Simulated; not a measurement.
# V_Li (+1) in a 64-atom cell of LiF (Fm-3m), part 2 of 2

One charge state (+1) of a vacancy in LiF (Fm-3m), run in a cell of 64 host atoms with 1 Li taken out.

Plane-wave PAW DFT, PBEsol; relaxation and single points of a defect supercell at fixed charge in a uniform background.

So far: The structure; Geometry, PBEsol.

## 3. Levels and charges at this geometry

Level of this step: plane-wave PAW DFT, PBEsol; single point of a charged defect supercell on the structure relaxed with PBEsol; PAW set soft_1.

Defect states can disperse in a cell of this size, so the energy is taken again at a 2×2×2 shifted mesh, on the relaxed structure. This run also reports how far each state near the gap is spread.

The sampling is now a 2×2×2 shifted mesh.

Contents of qp1.point/input.yaml:

```yaml
crystal:
  checkpoint: "../qp1.relax_smeared.run"
  host: checkpoint
total_charge: 1
basis:
  ecutwfc: 420
  xc_grid: 2
hamiltonian:
  xc: pbesol
  pseudopotentials: { kind: paw, paw: { folder: soft_1 }, xc_functional: pbe }
kpoints:
  mp_grid: { grid: [2, 2, 2], shift: [0.5, 0.5, 0.5] }
scf:
  occupations: { method: fermi_dirac, width: 0.01 }
  max_iter: 60
output:
  forces: true
  eigenvalues: true
  charged_corrections:
    epsilon: 2.09
    static_epsilon: 9.46
    defect_position: [0.5, 0.5, 0.5]
  eigenstates: { localisation: true }
  populations: true
  band_densities: [{ bands: [v1, v1] }, { bands: [c1, c1] }]
  write_density: true
  write_potential: true
  volumetric_format: npy
checkpoint:
  read: "../qp1.relax_smeared.run"
  write: "../qp1.point.run"
  compress: false
  write_wavefunctions: false
  write_every: 100000
```

On the command line:

```console
> dft run input.yaml --threads 4 --pin off --max-ram 7536MiB --backend cpu --events-out ev --progress --plain --runs-dir out
```

Numbers of over 12 decimals in the logs are rounded to 6 here.

The program printed:

```text
[...]
crystal.checkpoint: the structure is that of <dir>, a `relax` run, at its step 4: its result, under pbesol at a charge of 1 e; 63 atoms read, 0 with a starting moment; crystal.structure_sha256 for this input is
[...]
Crystal: 63 atoms, lattice volume = 514.534 Å³
Basis set: ecut = 420 eV, 10059 PW (Γ), exchange–correlation on 108×108×108 points (8 copies of the dense FFT grid, shifted against one another)
Bands: 221, of which v1, the nominal top of the filled ones, is band 158 counted from 1 (157 counted from 0)
Symmetry: 1 space group operations
[...]
k-points: 4 of 8 (time reversal used)
[...]
Stability of the state it starts from, as read at its close in the unpolarized treatment: not read negative (Ritz values of 1 − χ₀K, real part plus size of imaginary part, from 1.0 to 1.2, by its mixing steps under no symmetry)
[...]
iter 1 solved again at ethr=3.28e-5 eV; its pass at ethr=3.10e-3 eV (dr2=1.04e-1 eV) is discarded
[...]
SCF iter   9: F=-32000.902612 eV  HF=-32000.902612 eV  |F-HF|=7.39e-9  |Δ(HF+E_count)|=   6.75e-9  Δρ=1.37e-6  dr2=9.40e-9  ethr=3.16e-11  ⟨swp⟩=11.2  Hψ=4303  notcnv=0
SCF 1 converged in 9 iterations: F = -32000.902612 eV  dr2 = 9.40e-9
[...]
SCF converged after 9 iterations
Free energy (F): -32000.902612 eV
[...]
Internal energy: -32000.864676 eV  (E = F + TS)
E sigma→0 (E₀):  -32000.883644 eV
Entropy (-TS):   -0.037935 eV (-0.602 meV/atom)
Fermi energy:    0.713443 eV
[...]
--- Forces (eV/Å), atoms counted from 1 ---
  atom   1  Li    -0.00071020    -0.00058596     0.00084882
  atom   2  Li     0.00669104    -0.00688718    -0.00675405
  [... 24 atoms left out ...]
  atom  27  Li    -0.00285512     0.00089335     0.00263028
  atom  28  Li    -0.00180490     0.00333569     0.00071798
  [... 2 atoms left out ...]
  atom  31  F      0.00094349    -0.01057938    -0.01093101
  [... 14 atoms left out ...]
  atom  46  F     -0.01063130     0.00109208    -0.01179587
  [... 3 atoms left out ...]
  atom  50  Li    -0.00054008     0.00504042    -0.00159133
  atom  51  Li     0.00292806     0.00155602    -0.00215947
  [... 1 atom left out ...]
  atom  53  F     -0.01168420    -0.01124199     0.00050554
  [... 6 atoms left out ...]
  atom  60  F      0.01035743     0.01098749    -0.00069765
  atom  61  F      0.01049729    -0.00045844     0.01032009
  atom  62  F     -0.00100705     0.00920864     0.00872096
  [... 1 atom left out ...]
  max |Σ_I F_I| component: 5.53e-5 eV/Å
--- Charged-cell corrections in eV (Makov–Payne, q = +1.000 e, ε = 2.090 of the electrons, 9.460 with the ions) ---
[...]
E_corr1          = +1.219764  (monopole, q²α_M/2εL)
  F Makov-Payne    = n/a  (the rows are of the electrons' constant alone; dft place-levels tells what screens the charge)
[...]
--- Band table (eV) ---
[...]
[... further k-points left out ...]
--- Löwdin populations: 63 sites ---
  site symbol       q [e]
     0     Li      2.2179
     1     Li      2.2175
  [... 24 atoms left out ...]
    26     Li      2.2152
    27     Li      2.2152
  [... 2 atoms left out ...]
    30      F      7.6509
  [... 14 atoms left out ...]
    45      F      7.6511
  [... 3 atoms left out ...]
    49     Li      2.2152
    50     Li      2.2152
  [... 1 atom left out ...]
    52      F      7.6511
  [... 6 atoms left out ...]
    59      F      7.6507
    60      F      7.6505
    61      F      7.6508
  [... 1 atom left out ...]
  spilling = 0.005481 (of n_electrons = 316.000000)
--- Band densities, each state counted as filled ---
  window                                       electrons  max residual (eV)  cut levels
  bands: [v1, v1]                               2.000000             3.8e-9           4
  bands: [c1, c1]                               2.000000             3.8e-9           4
```

Wall time 36 s (4 threads of Arm Neoverse V1, shared host); peak memory 2.2 GiB; 2.4 min of CPU time.

Reading the cycles: dr2 is the Hartree energy of the density residual (eV), the measure of convergence; HF is the Harris–Foulkes estimate of the energy, which meets the free energy F at convergence.

Under PBEsol at a 2×2×2 shifted mesh the largest force component on this structure is 0.01 eV/Å.

From eigenstates.tsv, first k-point; energies on the run's zero. The participation number counts the atoms that a state is spread over, of 63; bands count from 0.

```csv
spin,band,energy (eV),occupation,participation,largest share on,share
both,153,0.549,2.00,28.9,F5,0.06
both,154,0.614,2.00,29.5,F15,0.04
both,155,0.689,1.85,16.6,F62,0.12
both,156,0.689,1.85,16.6,F46,0.14
both,157,0.711,1.14,31.6,F60,0.05
both,158,0.711,1.14,31.6,F62,0.05
both,159,10.383,0.00,62.8,Li1,0.02
both,160,11.385,0.00,50.3,F8,0.03
both,161,11.421,0.00,52.3,F29,0.03
both,162,11.421,0.00,52.3,F15,0.03
both,163,11.600,0.00,56.8,Li1,0.03
```

Löwdin populations of the atoms near the centre, and their excess over far atoms of the same element, which can also hold differences between inequivalent host sites (the log counts sites from 0):

```csv
atom,distance from the centre (Å),electrons,excess
F53,2.10,7.651,-0.026
F31,2.10,7.651,-0.027
F61,2.10,7.651,-0.027
F46,2.10,7.651,-0.026
F62,2.10,7.651,-0.027
F60,2.10,7.651,-0.027
Li50,2.75,2.215,-0.002
Li28,2.75,2.215,-0.002
```

Electrostatic potential energy in the ac plane at fractional y = 0.500, through the centre, with atoms of Li and F within 0.45 Å of it. With pseudopotentials it is smooth inside the atoms' cores, unlike the true potential.

Ten even steps from '_' (-40 eV) to '@' (10 eV), each cell a mean:
```
::++%%%%--__..**@@##--::++%%@@--__..**@@##--
**%%@@@@%%****@@@@%%##**%%@@@@%%****@@@@%%##
%%@@@@@@@@%%@@@@@@@@%%%%@@@@@@@@%%@@@@@@@@@@
++##@@@@%%####%%@@%%++--**@@@@%%####%%@@@@**
__--%%%%**----**%%**..__::%%%%++::==##@@**..
__::%%%%++....**%%**..__::%%%%--..::##%%**__
::++@@%%**====##@@%%++==##@@%%**--++%%@@%%--
%%@@@@@@%%%%%%%%@@@@@@@@@@@@@@%%%%%%@@@@@@@@
%%%%@@@@%%%%%%@@@@@@@@@@@@@@@@@@%%%%@@@@@@%%
==**%%%%==::==@@@@@@@@@@@@@@@@##::::**@@%%++
..==%%##..__..##@@@@@@@@@@@@@@==____--%%**::
::++%%##::__::%%@@@@@@@@@@@@@@++....++%%##--
**%%@@@@##++##@@@@@@@@@@@@@@@@%%****%%@@%%##
%%@@@@@@@@%%%%@@@@@@@@@@@@@@@@@@%%%%@@@@@@@@
++%%@@@@##****%%@@@@%%##@@@@%%##****%%@@@@**
__--%%%%++::::**%%##::..==%%%%==..--##@@**..
__::%%%%++::::**%%++____::%%%%==..--##%%**__
::++@@%%##++++##@@##::..==%%%%**++**%%@@%%--
%%@@@@@@%%%%%%@@@@@@####%%@@@@%%%%%%@@@@@@%%
%%%%@@@@@@%%%%@@@@@@%%%%%%@@@@@@%%%%@@@@@@%%
==**%%@@++::--%%@@%%++==**%%@@++::--##@@%%++
..==%%%%::____++%%**::..==%%%%::____++%%**::
```
Columns run along a (8.0 Å; values clipped at the 3rd and 97th percentile), rows up along c (8.0 Å). Atoms in or near the plane, at fractional coordinates: Li at (0.00, 0.00), Li at (0.26, 0.26), F at (0.00, 0.25), F at (0.25, 0.00), Li at (0.00, 0.50), Li at (0.26, 0.74), F at (0.00, 0.75), F at (0.24, 0.50), Li at (0.50, 0.00), Li at (0.74, 0.26), F at (0.50, 0.24), F at (0.75, 0.00), Li at (0.74, 0.74), F at (0.50, 0.76) and more.

Valence density in the ac plane at fractional y = 0.500, through the centre, with atoms of Li and F within 0.45 Å of it. It is the smooth field of the valence electrons, not physical close to the nuclei.

Ten even steps from '_' (0 e/Å³) to '@' (11 e/Å³), each cell a mean:
```
--______::**++..____::--______::**++..____..
__________....__________________....________
____________________________________________
..__________________..::..________________..
##::______::::____..**%%--______--..____..++
@@--______++==____..**%%--____..**--____..**
--..______....______..::..______..________::
____________________________________________
____________________________________________
..______::==::________________..----..______
++..____++@@++________________::%%%%::____--
--______--##--________________..****..____::
__________..____________________....________
____________________________________________
..________________________________________..
##::______==--______--++::____..==::____..++
@@--______====____..##@@==____..++::____..**
--..________________--++::________________::
____________________________________________
____________________________________________
..______..--::________..______..--::________
**..____--@@##..____--++..____--@@##..____--
```
Columns run along a (8.0 Å), rows up along c (8.0 Å). Atoms in or near the plane, at fractional coordinates: Li at (0.00, 0.00), Li at (0.26, 0.26), F at (0.00, 0.25), F at (0.25, 0.00), Li at (0.00, 0.50), Li at (0.26, 0.74), F at (0.00, 0.75), F at (0.24, 0.50), Li at (0.50, 0.00), Li at (0.74, 0.26), F at (0.50, 0.24), F at (0.75, 0.00), Li at (0.74, 0.74), F at (0.50, 0.76) and more.

From the caveats of place-levels on the PBEsol run of this state at a 2×2×2 shifted mesh, each cut to its opening words:

- charge +1: it parts from the run at its places by a charge that spreads by about 3.9 Å along one vector (1.4 Å or more is wide), by its potential at epsilon 2.09, taken [...]

## 4. Summary of results

- charge: +1
- total moment: none, the run has no spin polarisation
- energy over the lowest state of this charge, uncorrected: 0.05 eV
- energy gained in the first finished relaxation of this state as set up: 0.58 eV, from the randomly displaced start
- largest displacement from the ideal sites: 0.10 Å
- atoms nearest to the centre: F 2.10, F 2.10, F 2.10, F 2.10, F 2.10, F 2.10 Å
- states at the filling edge: filled in part

**Reading.** At charge +1 the cell relaxes by 0.58 eV from its start (a figure that depends in part on that start) in its first finished relaxation; after the last one (PBEsol) atoms stand up to 0.10 Å from the ideal sites. place-levels (PBEsol) holds charge +1 at 2 μB (lowest) and 0 μB (0.04 eV over the lowest), and puts (+1/0) at 0.00 eV (with band filling) above the valence top, with a gap of 9.06 eV. Another run of this charge, with another spin or start, lies 0.05 eV lower under PBEsol at a 2×2×2 shifted mesh, a margin that sampling or further relaxation can turn. The energy fell by 0.578 eV from the randomly displaced start; against the sites as typed, F46 ends farthest off, by 0.10 Å, once the mean shift is taken out. Under PBEsol at a 2×2×2 shifted mesh, some levels at the filling edge are filled in part, under a smearing of 0.01 eV. Fixed occupations did not converge here, and a width of 0.01 eV did. What this leaves open: the images are only 8.0 Å apart; PBEsol makes the gap too small and tends to spread out bound carriers.

[Logs are printed without paths, hosts, clocks, repeated set-up lines and the standing remarks that a program may print on its own settings, such as how far it seeks lower states.]

[Hosts, paths, dates, database ids (printed as entryN), source tags and the programs' standing remarks are cut or masked in the printed files.]

[A defect's name tells the site on which it was built; relaxed atoms can leave that site.]

[For some hosts the program warned that the k-mesh of the response run may be too coarse for force constants and the static dielectric constant; such warnings are not shown here.]
